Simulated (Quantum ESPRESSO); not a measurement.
The Cu K edge of atom 1 in Cu2S (Fm-3m), with 4 S at 2.40 Å (tetrahedral, site symmetry -43m), was computed in 2 ways: excited-electron core hole (neutral cell) and no core hole. Program and functional: Quantum ESPRESSO XSpectra, LDA, Lorentzian half width 0.78 eV up to 4 eV, rising linearly to 1.75 eV at 25 eV (not a setting of the program: the run's 0.4 eV curve was folded afterwards with a further Lorentzian); cells of 3 and 12 atoms (the run without a hole in the smaller).

Each run is counted from its own lowest empty level or Fermi level and scaled to a mean of 1 over its first 20 eV.

| E (eV) | run 1 | run 2 |
| --- | --- | --- |
| -2.00 | 0.08 | 0.10 |
| -1.25 | 0.09 | 0.13 |
| -0.50 | 0.12 | 0.20 |
| 0.25 | 0.17 | 0.33 |
| 1.00 | 0.26 | 0.51 |
| 1.75 | 0.39 | 0.63 |
| 2.50 | 0.52 | 0.85 |
| 3.25 | 0.64 | 1.10 |
| 4.00 | 0.87 | 0.94 |
| 4.75 | 0.93 | 0.83 |
| 5.50 | 0.84 | 0.83 |
| 6.25 | 0.81 | 0.93 |
| 7.00 | 0.83 | 0.99 |
| 7.75 | 0.90 | 0.96 |
| 8.50 | 0.97 | 1.01 |
| 9.25 | 1.04 | 1.12 |
| 10.00 | 1.07 | 1.20 |
| 10.75 | 1.08 | 1.25 |
| 11.50 | 1.23 | 1.27 |
| 12.25 | 1.39 | 1.30 |
| 13.00 | 1.41 | 1.30 |
| 13.75 | 1.36 | 1.28 |
| 14.50 | 1.38 | 1.24 |
| 15.25 | 1.51 | 1.18 |
| 16.00 | 1.49 | 1.06 |
| 16.75 | 1.33 | 0.98 |
| 17.50 | 1.18 | 0.94 |
| 18.25 | 1.10 | 0.92 |
| 19.00 | 1.10 | 0.95 |
| 19.75 | 1.16 | 1.02 |
| 20.50 | 1.22 | 1.07 |
| 21.25 | 1.21 | 1.06 |
| 22.00 | 1.18 | 1.04 |
| 22.75 | 1.19 | 1.05 |
| 23.50 | 1.23 | 1.08 |
| 24.25 | 1.27 | 1.12 |
| 25.00 | 1.30 | 1.14 |
| 25.75 | 1.32 | 1.11 |
| 26.50 | 1.32 | 1.06 |
| 27.25 | 1.31 | 1.03 |
| 28.00 | 1.29 | 1.00 |
| 28.75 | 1.25 | 0.96 |
| 29.50 | 1.21 | 0.95 |
| 30.25 | 1.16 | 0.95 |
| 31.00 | 1.14 | 0.95 |
| 31.75 | 1.16 | 0.92 |

**Question.** Which run is which?

Run 1: no core hole (area from −2 to 6 eV 3.8, main maxima 4.6 eV (0.94), 12.7 eV (1.42), 15.6 eV (1.53), 20.7 eV (1.22) and 25.8 eV (1.32)). Run 2: excited-electron core hole (neutral cell) (area from −2 to 6 eV 4.9, main maxima 3.2 eV (1.10), 12.6 eV (1.30), 20.7 eV (1.08) and 25.0 eV (1.14)). With each curve scaled to its own mean, the area from −2 to 6 eV with the hole is 4.9 against 3.8, and the centre of weight from −1 to 20 eV moves by -1.0 eV: the hole pulls the absorber's empty states down.

Wall times in the study that this comes from, which may hold more runs than are used here (LDA, Cu2S, cutoff 61 Ry), all on 4 MPI ranks of Arm Neoverse V1, shared host:

| program | run | atoms | k-mesh | core hole | wall time |
| --- | --- | --- | --- | --- | --- |
| Quantum ESPRESSO's pw.x | SCF | 3 | 8×8×8 | – | 8.9 s |
| Quantum ESPRESSO's xspectra.x | absorption spectrum | 3 | 7×7×7 | – | 46 s |
| Quantum ESPRESSO's pw.x | SCF | 12 | 5×5×5 | XCH | 69 s |
| Quantum ESPRESSO's xspectra.x | absorption spectrum | 12 | 4×4×4 | XCH | 99 s |

Each time is that of one step. Some steps read the files of earlier runs, which need not all be listed here.

[Hosts, paths, dates, database ids (printed as entryN), source tags and the programs' standing remarks are cut or masked in the printed files.]

[Lists of maxima count a maximum above −3 eV only where it reaches 4 % of the highest in the window and stands out from its surroundings by 2 % of it (1.5 % where it reaches 55 %); shoulders and weaker maxima are passed over, and of the rest the first, up to two pre-edge ones and the few strongest are named.]

[This study's Quantum ESPRESSO runs used version 7.5.]
